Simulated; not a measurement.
# Si_C (−2) in a 54-atom cell of SiC (F-43m)

One charge state (−2) of a antisite in SiC (F-43m), run in a cell of 54 host atoms with 1 C taken out and 1 Si put in.

Program: an electronic-structure code. Level of theory: plane-wave PAW DFT, r2SCAN; relaxation and single points of a defect supercell at fixed charge in a uniform background. Results are calculated unless marked as measured.

**1. Set-up**

The cell holds 54 atoms: 28 Si and 26 C. Cell: a = 9.242 Å, b = 9.242 Å, c = 9.242 Å, α = 60.0°, β = 60.0°, γ = 60.0°. It derives from SiC (space group F-43m). Nearest the centre at fractional (0.417, 0.417, 0.417): Si28 at 0.00 Å, Si29 at 1.89 Å, Si45 at 1.89 Å, Si33 at 1.89 Å, Si27 at 1.89 Å, C46 at 3.08 Å, C34 at 3.08 Å, C30 at 3.08 Å. The cell carries charge −2.

The host's dielectric constants go in as inputs: 7.01 for the electrons alone, 10.34 with the ions, computed on the host (DFPT, PBEsol, on the LDA cell), and a cell off the functional's own equilibrium shifts the ionic part.

The cell's shortest repeat is 9.2 Å.

**2. Relaxing the atoms, r2SCAN**

Each atom starts 0.05 Å or so off its site in a random direction: a symmetric start keeps its symmetry, and would miss off-centre moves and Jahn–Teller distortions. Forces are taken on a 2×2×2 shifted mesh. The cell holds 2 electrons more than the neutral one, with a uniform background that keeps it neutral on the whole.

File qm2.relax/input.yaml:

```yaml
crystal:
  lattice:
    - [0.0, 6.53484224, 6.53484224]
    - [6.53484224, 0.0, 6.53484224]
    - [6.53484224, 6.53484224, 0.0]
  atoms:
    - { symbol: Si, position: [0.0, 0.0, 0.0] }
    - { symbol: C, position: [0.08333333, 0.08333333, 0.08333333] }
    - { symbol: Si, position: [0.0, 0.0, 0.33333333] }
    - { symbol: C, position: [0.08333333, 0.08333333, 0.41666667] }
    - { symbol: Si, position: [0.0, 0.0, 0.66666667] }
    - { symbol: C, position: [0.08333333, 0.08333333, 0.75] }
    - { symbol: Si, position: [0.0, 0.33333333, 0.0] }
    - { symbol: C, position: [0.08333333, 0.41666667, 0.08333333] }
    - { symbol: Si, position: [0.0, 0.33333333, 0.33333333] }
    - { symbol: C, position: [0.08333333, 0.41666667, 0.41666667] }
    - { symbol: Si, position: [0.0, 0.33333333, 0.66666667] }
    - { symbol: C, position: [0.08333333, 0.41666667, 0.75] }
    - { symbol: Si, position: [0.0, 0.66666667, 0.0] }
    - { symbol: C, position: [0.08333333, 0.75, 0.08333333] }
    - { symbol: Si, position: [0.0, 0.66666667, 0.33333333] }
    - { symbol: C, position: [0.08333333, 0.75, 0.41666667] }
    - { symbol: Si, position: [0.0, 0.66666667, 0.66666667] }
    - { symbol: C, position: [0.08333333, 0.75, 0.75] }
    - { symbol: Si, position: [0.33333333, 0.0, 0.0] }
    - { symbol: C, position: [0.41666667, 0.08333333, 0.08333333] }
    - { symbol: Si, position: [0.33333333, 0.0, 0.33333333] }
    - { symbol: C, position: [0.41666667, 0.08333333, 0.41666667] }
    - { symbol: Si, position: [0.33333333, 0.0, 0.66666667] }
    - { symbol: C, position: [0.41666667, 0.08333333, 0.75] }
    - { symbol: Si, position: [0.33333333, 0.33333333, 0.0] }
    - { symbol: C, position: [0.41666667, 0.41666667, 0.08333333] }
    - { symbol: Si, position: [0.33333333, 0.33333333, 0.33333333] }
    - { symbol: Si, position: [0.41666667, 0.41666667, 0.41666667] }
    - { symbol: Si, position: [0.33333333, 0.33333333, 0.66666667] }
    - { symbol: C, position: [0.41666667, 0.41666667, 0.75] }
    - { symbol: Si, position: [0.33333333, 0.66666667, 0.0] }
    - { symbol: C, position: [0.41666667, 0.75, 0.08333333] }
    - { symbol: Si, position: [0.33333333, 0.66666667, 0.33333333] }
    - { symbol: C, position: [0.41666667, 0.75, 0.41666667] }
    - { symbol: Si, position: [0.33333333, 0.66666667, 0.66666667] }
    - { symbol: C, position: [0.41666667, 0.75, 0.75] }
    - { symbol: Si, position: [0.66666667, 0.0, 0.0] }
    - { symbol: C, position: [0.75, 0.08333333, 0.08333333] }
    - { symbol: Si, position: [0.66666667, 0.0, 0.33333333] }
    - { symbol: C, position: [0.75, 0.08333333, 0.41666667] }
    - { symbol: Si, position: [0.66666667, 0.0, 0.66666667] }
    - { symbol: C, position: [0.75, 0.08333333, 0.75] }
    - { symbol: Si, position: [0.66666667, 0.33333333, 0.0] }
    - { symbol: C, position: [0.75, 0.41666667, 0.08333333] }
    - { symbol: Si, position: [0.66666667, 0.33333333, 0.33333333] }
    - { symbol: C, position: [0.75, 0.41666667, 0.41666667] }
    - { symbol: Si, position: [0.66666667, 0.33333333, 0.66666667] }
    - { symbol: C, position: [0.75, 0.41666667, 0.75] }
    - { symbol: Si, position: [0.66666667, 0.66666667, 0.0] }
    - { symbol: C, position: [0.75, 0.75, 0.08333333] }
    - { symbol: Si, position: [0.66666667, 0.66666667, 0.33333333] }
    - { symbol: C, position: [0.75, 0.75, 0.41666667] }
    - { symbol: Si, position: [0.66666667, 0.66666667, 0.66666667] }
    - { symbol: C, position: [0.75, 0.75, 0.75] }
  host:
    repeats: [3, 3, 3]
    atoms:
      - { symbol: Si, position: [0.0, 0.0, 0.0] }
      - { symbol: C, position: [0.25, 0.25, 0.25] }
total_charge: -2
basis:
  ecutwfc: 500
  xc_grid: 2
hamiltonian:
  xc: r2scan
kpoints:
  mp_grid: { grid: [2, 2, 2], shift: [0.5, 0.5, 0.5] }
scf:
  occupations: { method: fixed }
  max_iter: 100
output:
  forces: true
  charged_corrections:
    epsilon: 7.01
    static_epsilon: 10.34
    defect_position: [0.416667, 0.416667, 0.416667]
relax:
  f_tol: 0.02
  max_steps: 80
  random_displacement: { amplitude: 0.05, seed: 5663 }
checkpoint:
  write: "../qm2.relax.run"
  compress: false
  write_wavefunctions: true
  write_every: 100000
```

The run is started by

```console
$ dft run input.yaml --threads 4 --pin off --max-ram 7536MiB --backend cpu --events-out ev --progress --plain --runs-dir out
```

Numbers of over 12 decimals in the logs are rounded to 6 here.

The program printed:

```text
[... repeated set-up lines and file paths are left out, and long positions are rounded to six places ...]
Engine: dft, aarch64-unknown-linux-gnu
Pseudopotentials: kind: paw
Pseudopotential: Si, paw, valence charge 4, recommended cutoff 500 eV (meta_gga), Si.paw
Pseudopotential: C, paw, valence charge 4, recommended cutoff 500 eV (meta_gga), C.paw
Functional definition: r2SCAN
  parameter k0 = 0.174
  parameter k1 = 0.065
  parameter a1 = 4.9479
  exchange = r2scan_x(k0 = k0, k1 = k1, a1 = a1)
  correlation = r2scan_c
Crystal: 54 atoms, lattice volume = 558.130 Å³
Basis set: ecut = 500 eV, 14163 PW (Γ), exchange–correlation on 144×144×144 points (8 copies of the dense FFT grid, shifted against one another)
Bands: 163, of which v1, the nominal top of the filled ones, is band 109 counted from 1 (108 counted from 0)
Symmetry: 1 space group operations
k-points: 4 of 8 (time reversal used)
Non-local potential: Si, projectors of the file, l = 0: 2, l = 1: 2, l = 2: 2
Non-local potential: C, projectors of the file, l = 0: 2, l = 1: 2, l = 2: 1
PAW form: soft (Blöchl's): semilocal exchange-correlation on the pseudo side does not see the compensation charge
PAW frozen core: Si, regenerated for the run's functional (the file was generated under x = pbe(κ = 0.804, μ = 0.219515), c = pbe(β = 0.066725))
PAW frozen core: C, regenerated for the run's functional (the file was generated under x = pbe(κ = 0.804, μ = 0.219515), c = pbe(β = 0.066725))
PAW one-centre angular grid: Si, 302 points (default); XC on 160 Gauss nodes
PAW one-centre angular grid: C, 302 points (default); XC on 239 of its mesh's 2573 points in the sphere
Initial density: superposition of atomic densities (neutral atoms scaled as one to the charged cell's electrons: chi_scale 0, normalization atom), corrected by the library's trained network
Initial wavefunctions: pseudopotential atomic-orbital guess
Functional: x = r2scan, c = r2scan; τ floored in thin density (d = 2e-4 eV/Å³)
SCF iter   1: F=—  HF=-24418.328865 eV  |F-HF|=—  |Δ(HF+E_count)|=         —  Δρ=8.28e-3  dr2=3.65e-1  dr2_τ=4.95e0  ethr=1.77e-3  ⟨swp⟩=5.0  Hψ=2332  notcnv=0  defer=208
preconditioner: auto → Resta (q_TF=auto, 2.333 Å⁻¹)  ε∞=4.3  [insulator: Δε(μ)=0.101 eV  Ē_g=12.701 eV  n_scr=112 (ndim 8)  ℏωp=23.2 eV  f_vac=0.000  ε∞_Penn≈4.3]
SCF iter   2: F=—  HF=-24419.461916 eV  |F-HF|=—  |Δ(HF+E_count)|=    1.13e0  Δρ=4.39e-3  dr2=7.92e-2  dr2_τ=5.61e-3  ethr=1.67e-4  ⟨swp⟩=2.0  Hψ=1128  notcnv=0  defer=208
SCF iter   3: F=—  HF=-24419.452431 eV  |F-HF|=—  |Δ(HF+E_count)|=   9.48e-3  Δρ=1.45e-3  dr2=8.95e-3  dr2_τ=5.84e-4  ethr=3.63e-5  ⟨swp⟩=3.0  Hψ=903  notcnv=0  defer=208
SCF iter   4: F=—  HF=-24419.450671 eV  |F-HF|=—  |Δ(HF+E_count)|=   1.76e-3  Δρ=1.93e-4  dr2=1.64e-4  dr2_τ=1.30e-5  ethr=4.11e-6  ⟨swp⟩=3.0  Hψ=903  notcnv=0  defer=208
SCF iter   5: F=—  HF=-24419.450735 eV  |F-HF|=—  |Δ(HF+E_count)|=   6.44e-5  Δρ=6.56e-5  dr2=2.80e-5  dr2_τ=2.32e-6  ethr=7.54e-8  ⟨swp⟩=3.0  Hψ=895  notcnv=0  defer=208
SCF iter   6: F=-24419.450739 eV  HF=-24419.450739 eV  |F-HF|=1.22e-7  |Δ(HF+E_count)|=   3.82e-6  Δρ=1.24e-5  dr2=1.03e-6  dr2_τ=9.73e-8  ethr=4.59e-9  ⟨swp⟩=4.0  Hψ=1868  notcnv=0
SCF 1 converged in 6 iterations: F = -24419.450739 eV  dr2 = 1.03e-6
  greatest PAW one-centre occupation: 0.794 electrons in one spin orbital (limit 2), on the Si atom at site 27 (counted from 0), in its partial waves of l = 0
relax step   1: F+E_penalty+E_count = -24419.45073913 eV  Δ(F+E_penalty+E_count) = +0.000e0 eV  max|allowed force component| = 7.059e0 eV/Å  Δτ_max = 0.0000 Å  (6 SCF iters, dr2 threshold 1.00e-5 eV, accepted)
[... the SCF cycles and remarks between the steps are left out from here to the last step ...]
relax step   2: F+E_penalty+E_count = -24424.41677509 eV  Δ(F+E_penalty+E_count) = -4.966e0 eV  max|allowed force component| = 1.445e0 eV/Å  Δτ_max = 0.1965 Å  (6 SCF iters, dr2 threshold 1.00e-4 eV, accepted)
relax step   3: F+E_penalty+E_count = -24425.08176971 eV  Δ(F+E_penalty+E_count) = -6.650e-1 eV  max|allowed force component| = 2.248e-1 eV/Å  Δτ_max = 0.0859 Å  (5 SCF iters, dr2 threshold 1.00e-4 eV, accepted)
relax step   4: F+E_penalty+E_count = -24425.07685919 eV  Δ(F+E_penalty+E_count) = +4.911e-3 eV  max|allowed force component| = 2.737e-1 eV/Å  Δτ_max = 0.0306 Å  (5 SCF iters, dr2 threshold 3.16e-6 eV, rejected (line search))
relax step   5: F+E_penalty+E_count = -24425.09507338 eV  Δ(F+E_penalty+E_count) = -1.330e-2 eV  max|allowed force component| = 4.480e-2 eV/Å  Δτ_max = 0.0149 Å  (6 SCF iters, accepted)
relax step   6: F+E_penalty+E_count = -24425.09416597 eV  Δ(F+E_penalty+E_count) = +9.074e-4 eV  max|allowed force component| = 7.490e-2 eV/Å  Δτ_max = 0.0155 Å  (5 SCF iters, rejected (line search))
SCF iter   1: F=—  HF=-24425.096337 eV  |F-HF|=—  |Δ(HF+E_count)|=         —  Δρ=3.82e-4  dr2=6.31e-4  dr2_τ=4.99e-4  ethr=3.15e-6  ⟨swp⟩=5.0  Hψ=1317  notcnv=0  defer=208
SCF iter   2: F=—  HF=-24425.096375 eV  |F-HF|=—  |Δ(HF+E_count)|=   3.79e-5  Δρ=2.10e-4  dr2=1.75e-4  dr2_τ=2.04e-6  ethr=2.89e-7  ⟨swp⟩=2.2  Hψ=1036  notcnv=0  defer=208
SCF iter   3: F=—  HF=-24425.096378 eV  |F-HF|=—  |Δ(HF+E_count)|=   2.87e-6  Δρ=3.24e-5  dr2=6.51e-6  dr2_τ=4.78e-7  ethr=8.04e-8  ⟨swp⟩=2.0  Hψ=771  notcnv=0  defer=193
SCF iter   4: F=—  HF=-24425.096141 eV  |F-HF|=—  |Δ(HF+E_count)|=   2.37e-4  Δρ=9.62e-6  dr2=4.94e-7  dr2_τ=1.22e-8  ethr=2.99e-9  ⟨swp⟩=2.2  Hψ=778  notcnv=0  defer=193
SCF iter   5: F=-24425.096141 eV  HF=-24425.096141 eV  |F-HF|=1.02e-10  |Δ(HF+E_count)|=   3.08e-7  Δρ=2.25e-6  dr2=3.79e-8  dr2_τ=2.22e-9  ethr=4.59e-11  ⟨swp⟩=4.0  Hψ=1970  notcnv=0
SCF 7 converged in 5 iterations: F = -24425.096141 eV  dr2 = 3.79e-8
relax step   7: F+E_penalty+E_count = -24425.09614086 eV  Δ(F+E_penalty+E_count) = -1.067e-3 eV  max|allowed force component| = 5.696e-3 eV/Å  Δτ_max = 0.0076 Å  (5 SCF iters, accepted)
NSCF: frozen V_eff on 4 k-points
the band table was solved once a step of the walk had ended and its energy, with any forces and stress, was formed, with the checks that follow a solve (3661 applications of the Hamiltonian). They found nothing against the state; [...]
iter 1 solved again at ethr=1.74e-11 eV; its pass at ethr=3.10e-3 eV (dr2=3.79e-8 eV) is discarded
SCF iter   1: F=—  HF=-24425.096141 eV  |F-HF|=—  |Δ(HF+E_count)|=         —  Δρ=2.25e-6  dr2=3.79e-8  dr2_τ=2.22e-9  ethr=1.74e-11  ⟨swp⟩=1.0  Hψ=1820  notcnv=0
SCF iter   2: F=-24425.096141 eV  HF=-24425.096141 eV  |F-HF|=6.26e-9  |Δ(HF+E_count)|=   5.99e-9  Δρ=1.29e-6  dr2=9.93e-9  dr2_τ=2.07e-10  ethr=1.74e-11  ⟨swp⟩=3.0  Hψ=1498  notcnv=0
SCF 8 converged in 2 iterations: F = -24425.096141 eV  dr2 = 9.93e-9
NSCF: frozen V_eff on 4 k-points
the band table was solved once a step of the walk had ended and its energy, with any forces and stress, was formed, with the checks that follow a solve (2388 applications of the Hamiltonian). They found nothing against the state; [...]
SCF converged after 2 iterations
Free energy (F): -24425.096141 eV
Harris-Foulkes:  -24425.096141 eV  (|F-HF|=6.26e-9)
Internal energy: -24425.096141 eV  (E = F + TS)
E sigma→0 (E₀):  -24425.096141 eV
Fermi energy:    12.084513 eV
--- Per-component energies (eV) ---
  E_band       = 737.783055
  E_kinetic    = 3684.811638
  E_local      = -2740.992387  (includes V_loc(G=0)·N_el)
  E_nonlocal   = 1378.001506
  E_hartree    = 871.288817
  E_xc         = -2771.579245
  E_vxc        = -3231.870052  (∫ρ·V_xc dr)
  E_paw        = -17170.628647  (= ΣΔE_a)
  E_vpaw       = -246.411330  (= ΣTr[D̂ρ^β])
  E_aug_tail   = 0.000224  (compensation charges beyond the density's cutoff)
  E_vtau       = 151.665886  (kinetic-family band-sum trace: ∫τ·v_τ [+ j·A + Jᵃ·Aᵃ] dr)
  E_ewald      = -7673.213807
  E_core_change = -2.784241  (= ΣΔE_core)
  E_smearing   = -0.000000  (= −TS)
  E_closure    = 0.000000  (closes the sum)
  E_deformation_potential = -36.644576  (in the stress; not in F)
  Σ components = -24425.096141   (vs F -24425.096141, Δ=0.00e0)
--- Forces (eV/Å), atoms counted from 1 ---
  atom   1  Si    -0.00151458    -0.00162510    -0.00246387
  atom   2  C      0.00048423     0.00029556     0.00022002
  [... 23 atoms left out ...]
  atom  26  C      0.00096717    -0.00118719    -0.00197670
  atom  27  Si     0.00119012     0.00488521     0.00487433
  atom  28  Si    -0.00563674    -0.00565736    -0.00439264
  atom  29  Si    -0.00403772    -0.00453749     0.00102398
  atom  30  C     -0.00036550     0.00012438    -0.00084309
  [... 1 atom left out ...]
  atom  32  C      0.00116959    -0.00143356     0.00012478
  atom  33  Si    -0.00025627     0.00066263    -0.00066709
  atom  34  C     -0.00019114    -0.00062796     0.00089750
  [... 10 atoms left out ...]
  atom  45  Si     0.00001135     0.00396803    -0.00145093
  atom  46  C     -0.00024693    -0.00030236    -0.00009036
  [... 8 atoms left out ...]
  max |Σ_I F_I| component: 3.19e-3 eV/Å
--- Charged-cell corrections in eV (Makov–Payne, q = -2.000 e, ε = 10.340) ---
  F (periodic)     = -24425.096141  (uncorrected; the corrections below are reported, never added to it)
  E_corr1          = +0.977063  (monopole, q²α_M/2εL)
  F Makov-Payne    = -24424.119078  (F + E_corr1; no measured alignment; for a localised charge, not one spread in a band: unchecked)
  no potential alignment in this run, which stands beside a crystal: run the host's input off dft write-host-input, and read the two finished runs by dft place-levels (neither reads a slab, a wire or a sheet, whose cell leaves a vacuum)
--- Band table (eV) ---
  k-point 0: bands = ["-6.6567", "-5.5720", "-4.9247", "-4.9246", [... 155 left out ...] "18.2662", "18.3437", "18.3920", "18.3921"]
  k-point 1: bands = ["-6.2949", "-5.9232", "-5.5507", "-5.2524", [... 155 left out ...] "18.1463", "18.2158", "18.2763", "18.3260"]
  [... further k-points left out ...]
--- Relaxed structure (7 steps of the walk, 5 accepted, 0 SCFs on fresh bases) ---
  F+E_penalty+E_count = -24425.09614086 eV   max|allowed force component| = 5.696e-3 eV/Å
  atoms:
    - { symbol: Si, position: [-0.000791, -3.441492272111775e-5, 0.000446] }
    - { symbol: C, position: [0.082691, 0.083452, 0.083935] }
    [... 23 atoms left out ...]
    - { symbol: C, position: [0.416946, 0.417694, 0.077423] }
    - { symbol: Si, position: [0.321176, 0.321963, 0.322460] }
    - { symbol: Si, position: [0.415515, 0.416295, 0.416852] }
    - { symbol: Si, position: [0.322099, 0.322839, 0.699376] }
    - { symbol: C, position: [0.416416, 0.417174, 0.756016] }
    [... 1 atom left out ...]
    - { symbol: C, position: [0.416571, 0.755216, 0.078232] }
    - { symbol: Si, position: [0.322112, 0.698812, 0.323338] }
    - { symbol: C, position: [0.416404, 0.755523, 0.417649] }
    [... 10 atoms left out ...]
    - { symbol: Si, position: [0.698028, 0.322890, 0.323324] }
    - { symbol: C, position: [0.754771, 0.417155, 0.417639] }
    [... 8 atoms left out ...]
```

The job ended after 2.7 min (4 threads of Arm Neoverse V1, shared host; peak memory 2.8 GiB; 10 min of CPU time).

Step by step:

```csv
step,energy less that of the first step (eV),largest force component (eV/Å)
1,0.0000,7.0588
2,-4.9660,1.4447
3,-5.6310,0.2248
4,-5.6261,0.2737
5,-5.6443,0.0448
6,-5.6434,0.0749
7,-5.6454,0.0057
```

Relaxation steps 4, 6 were tried and not accepted.

The atoms that moved most (Å, from the sites as typed, ahead of the random displacement, the mean shift of all atoms taken out):

| atom | dx | dy | dz | length |
| --- | --- | --- | --- | --- |
| Si27 | -0.150 | -0.151 | -0.151 | 0.261 |
| Si29 | 0.140 | 0.140 | -0.139 | 0.242 |
| Si33 | 0.140 | -0.139 | 0.140 | 0.241 |
| Si45 | -0.139 | 0.139 | 0.140 | 0.241 |
| C10 | 0.012 | -0.037 | -0.037 | 0.054 |
| C22 | -0.037 | 0.012 | -0.037 | 0.054 |
| C26 | -0.037 | -0.037 | 0.012 | 0.053 |
| C30 | 0.038 | 0.038 | 0.005 | 0.053 |

The largest force component ends at 0.0057 eV/Å, within the tolerance of 0.02 eV/Å. The energy fell by 5.65 eV, counted from the randomly displaced start.

Neighbours of Si28 at the end:

| atom | distance (Å) |
| --- | --- |
| Si45 | 2.132 |
| Si33 | 2.132 |
| Si29 | 2.132 |
| Si27 | 2.136 |
| C10 | 3.124 |
| C22 | 3.124 |
| C26 | 3.124 |
| C12 | 3.130 |
| C24 | 3.130 |
| C16 | 3.130 |
| C40 | 3.131 |
| C32 | 3.131 |
| C44 | 3.131 |
| C30 | 3.143 |
| C34 | 3.143 |
| C46 | 3.143 |

(Continued in part 2 of 2.)

[Logs are printed without paths, hosts, clocks, repeated set-up lines and the standing remarks that a program may print on its own settings, such as how far it seeks lower states.]

[Hosts, paths, dates, database ids (printed as entryN), source tags and the programs' standing remarks are cut or masked in the printed files.]

[A defect's name tells the site on which it was built; relaxed atoms can leave that site.]

[For some hosts the program warned that the k-mesh of the response run may be too coarse for force constants and the static dielectric constant; such warnings are not shown here.]
